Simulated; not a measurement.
# Charge state 0 of V_Mg in MgF2 (P4_2/mnm), part 3 of 3

How does the lattice of MgF2 (P4_2/mnm) respond to V_Mg at charge 0, and which states lie at the filling edge? The model is a cell of 72 host atoms with 1 Mg taken out.

Plane-wave PAW DFT, PBEsol and r2SCAN; relaxation and single points of a defect supercell.

So far: Set-up; Relaxing the atoms, PBEsol; Single point.

## (4) Single point, r2SCAN

Level of this step: plane-wave PAW DFT, r2SCAN; single point of a neutral defect supercell on the structure relaxed with PBEsol; PAW set soft_1.

r2SCAN on the same structure is run to see how far the result rests on the functional, though not on the errors that semilocal functionals share; the sampling changes too, to one point at (¼, ¼, ¼), so differences hold both changes. This run also reports how far each state near the gap is spread, and the spin density at the nuclei.

The sampling is now one point at (¼, ¼, ¼).

The input, q0_M2.r2scan/input.yaml:

```yaml
crystal:
  checkpoint: "../q0_M2.relax.run"
  host: checkpoint
basis:
  ecutwfc: 500
  xc_grid: 2
hamiltonian:
  xc: r2scan
  pseudopotentials: { kind: paw, paw: { folder: soft_1 } }
kpoints:
  mp_grid: { grid: [1, 1, 1], shift: [0.25, 0.25, 0.25] }
magnetization:
  spin_polarized: true
  initial_magnetization: 2
  spin_locking: { lock_magnetization: hard }
scf:
  occupations: { method: fermi_dirac, width: 0.01 }
  max_iter: 80
output:
  forces: true
  eigenvalues: true
  charged_corrections:
    epsilon: [2.03, 2.03, 2.06]
    static_epsilon: [5.73, 5.73, 4.84]
    defect_position: [0.5, 0.5, 0.666667]
  eigenstates: { localisation: true }
  populations: true
  efg: {}
  band_densities: [{ bands: [v1, v1] }, { bands: [c1, c1] }]
  write_density: true
  write_potential: true
  volumetric_format: npy
checkpoint:
  write: "../q0_M2.r2scan.run"
  compress: false
  write_wavefunctions: false
  write_every: 100000
```

Run with:

```console
$ dft run input.yaml --threads 4 --pin off --max-ram 15073MiB --backend cpu --events-out ev --progress --plain --runs-dir out
```

Numbers of over 12 decimals in the logs are rounded to 6 here.

The program printed:

```text
[...]
Warning: This run holds its total moment fixed (magnetization.spin_locking.lock_magnetization: hard) and mixes its density by anderson or broyden (scf.mixing.algorithm, typed or taken by auto). [...]
[...]
Crystal: 71 atoms, lattice volume = 791.292 Å³
Basis set: ecut = 500 eV, 20053 PW (Γ), exchange–correlation on 144×144×144 points (8 copies of the dense FFT grid, shifted against one another)
Bands: 355, of which v1, the nominal top of the filled ones, is band 283 counted from 1 (282 counted from 0)
Symmetry: 1 space group operations
[...]
k-points: 1
[...]
Starting moments: Σ|m| = 2 μB on 6 of 71 sites
[...]
--- Löwdin populations: 71 sites ---
  site symbol       q [e]    m [muB]
     0     Mg      8.3165    -0.0003
     1     Mg      8.3165    -0.0002
  [... 12 atoms left out ...]
    14      F      7.5632     0.2996
  [... 12 atoms left out ...]
    27      F      7.6121     0.2486
  [... 5 atoms left out ...]
    33      F      7.6112     0.2497
    34      F      7.7932     0.0046
  [... 12 atoms left out ...]
    47      F      7.6120     0.2488
  [... 4 atoms left out ...]
    52      F      7.7931     0.0048
    53      F      7.6120     0.2487
  [... 1 atom left out ...]
    55     Mg      8.3116    -0.0024
  [... 5 atoms left out ...]
    61     Mg      8.3116    -0.0024
  [... 7 atoms left out ...]
    69      F      7.5645     0.2981
  [... 1 atom left out ...]
  spilling = 0.003640 (of n_electrons = 566.000000)
--- Band densities, each state counted as filled ---
  window                                       electrons  max residual (eV)  cut levels
  bands: [v1, v1]                    1.000000 + 1.000000             2.8e-6           0
  bands: [c1, c1]                    1.000000 + 1.000000             1.3e-4           0
[key lines of the parts left out:]
SCF converged after 26 iterations
Magnetization: 2.0000 μB (284.0000 up, 282.0000 down)
Free energy (F): -83297.843050 eV
Fermi energy:    1.366176 (↑ 5.598128, ↓ 1.366176) eV
```

Run time: 2.7 min. Hardware: 4 threads of Arm Neoverse V1, shared host; peak memory 3.7 GiB.

Under r2SCAN at one point at (¼, ¼, ¼) the largest force component on this structure is 0.14 eV/Å, so it isn't at rest in these settings.

Under r2SCAN at one point at (¼, ¼, ¼), the highest filled state is spin down, spread over 10 of 71 atoms, and the lowest empty one, 0.14 eV above it, is spin down, spread over 8 of 71 atoms.

The largest moments in the atoms' spheres: F15 0.28, F70 0.28, F34 0.23, F48 0.23, F54 0.23, F28 0.23 μB.

Contact couplings A = (2/3) μ0 ge μB gN μN ρs / (2S h), for each element's most abundant magnetic isotope:

```
atom  isotope  distance from the centre (Å)  contact spin density (e/Å³)  A (MHz)
 F15      19F                          2.00                        0.234     72.8
 F70      19F                          2.01                        0.232     72.4
 F28      19F                          2.20                        0.225     70.0
 F34      19F                          2.20                        0.224     70.0
 F48      19F                          2.20                        0.224     69.9
```

Spin density in the ab plane at fractional z = 0.667, through the centre, with atoms of Mg and F within 0.45 Å of it.

Ten even steps from '_' (-0.02 × 1e-1 e/Å³) to '@' (7.01 × 1e-1 e/Å³), each cell a mean:
```
____________________________________________________
____________________________________________________
____________________________________________________
____________________________________________________
____________________________________________________
____________________________________________________
________________________________::..________________
______________________________..@@++..______________
________________________________--@@++______________
__________________________________--::______________
____________________________________________________
____________________________________________________
____________________________________________________
________________..__________________________________
______________..##==________________________________
______________..++@@==______________________________
__________________++--______________________________
____________________________________________________
____________________________________________________
____________________________________________________
____________________________________________________
____________________________________________________
____________________________________________________
____________________________________________________
```
Columns run along a (9.3 Å), rows up along b (9.3 Å). Atoms in or near the plane, at fractional coordinates: Mg at (0.00, 0.00), F at (0.35, 0.35), F at (0.15, 0.15), Mg at (0.00, 0.50), F at (0.35, 0.85), F at (0.15, 0.66), Mg at (0.50, 0.00), F at (0.85, 0.35), F at (0.66, 0.15), F at (0.85, 0.85), F at (0.65, 0.65).

## (5) Results

| Item | Value |
| --- | --- |
| charge | 0 |
| total moment | 2.00 μB, locked in the input |
| energy gained in the first finished relaxation of this state as set up | 0.93 eV, from the randomly displaced start |
| largest displacement from the ideal sites (PBEsol) | 0.20 Å |
| atoms nearest to the centre (PBEsol) | F 2.00, F 2.01, F 2.20, F 2.20, F 2.20, F 2.20 Å |
| states at the filling edge (PBEsol, 2×2×2 shifted mesh) | filled in part |
| largest moment in an atom's sphere (PBEsol, 2×2×2 shifted mesh) | 0.24 μB on F15; 1 other comes within a tenth of that |
| highest filled state at the first k-point (r2SCAN, one point at (¼, ¼, ¼)) | spin down, spread over 10 of 71 atoms |
| lowest empty state at the first k-point (r2SCAN, one point at (¼, ¼, ¼)) | 0.14 eV above it, spin down, spread over 8 of 71 atoms |
| largest moment in an atom's sphere (r2SCAN, one point at (¼, ¼, ¼)) | 0.28 μB on F15; 1 other comes within a tenth of that |
| largest contact hyperfine coupling (r2SCAN, one point at (¼, ¼, ¼)) | 73 MHz (19F, F15) |

**Reading.** At charge 0 the cell relaxes by 0.93 eV from its start (a figure that depends in part on that start) in its first finished relaxation; after the last one (PBEsol) atoms stand up to 0.20 Å from the ideal sites; at the first k-point (r2SCAN, one point at (¼, ¼, ¼)) the highest filled state is spread over 10 of 71 atoms and the lowest empty one lies 0.14 eV above it. place-levels (PBEsol) holds charge 0 at 2 μB (lowest) and 0 μB (0.14 eV over the lowest), and puts (+1/0) at 0.00 eV (with band filling) and (0/−1) at 0.50 eV above the valence top, with a gap of 6.89 eV. The energy fell by 0.927 eV from the randomly displaced start; against the sites as typed, F48 ends farthest off, by 0.20 Å, once the mean shift is taken out. Under PBEsol at a 2×2×2 shifted mesh, some levels at the filling edge are filled in part, under a smearing of 0.01 eV. Limits (PBEsol results): PBEsol makes the gap too small and tends to spread out bound carriers.

[Logs are printed without paths, hosts, clocks, repeated set-up lines and the standing remarks that a program may print on its own settings, such as how far it seeks lower states.]

[Hosts, paths, dates, database ids (printed as entryN), source tags and the programs' standing remarks are cut or masked in the printed files.]

[A defect's name tells the site on which it was built; relaxed atoms can leave that site.]

[For some hosts the program warned that the k-mesh of the response run may be too coarse for force constants and the static dielectric constant; such warnings are not shown here.]
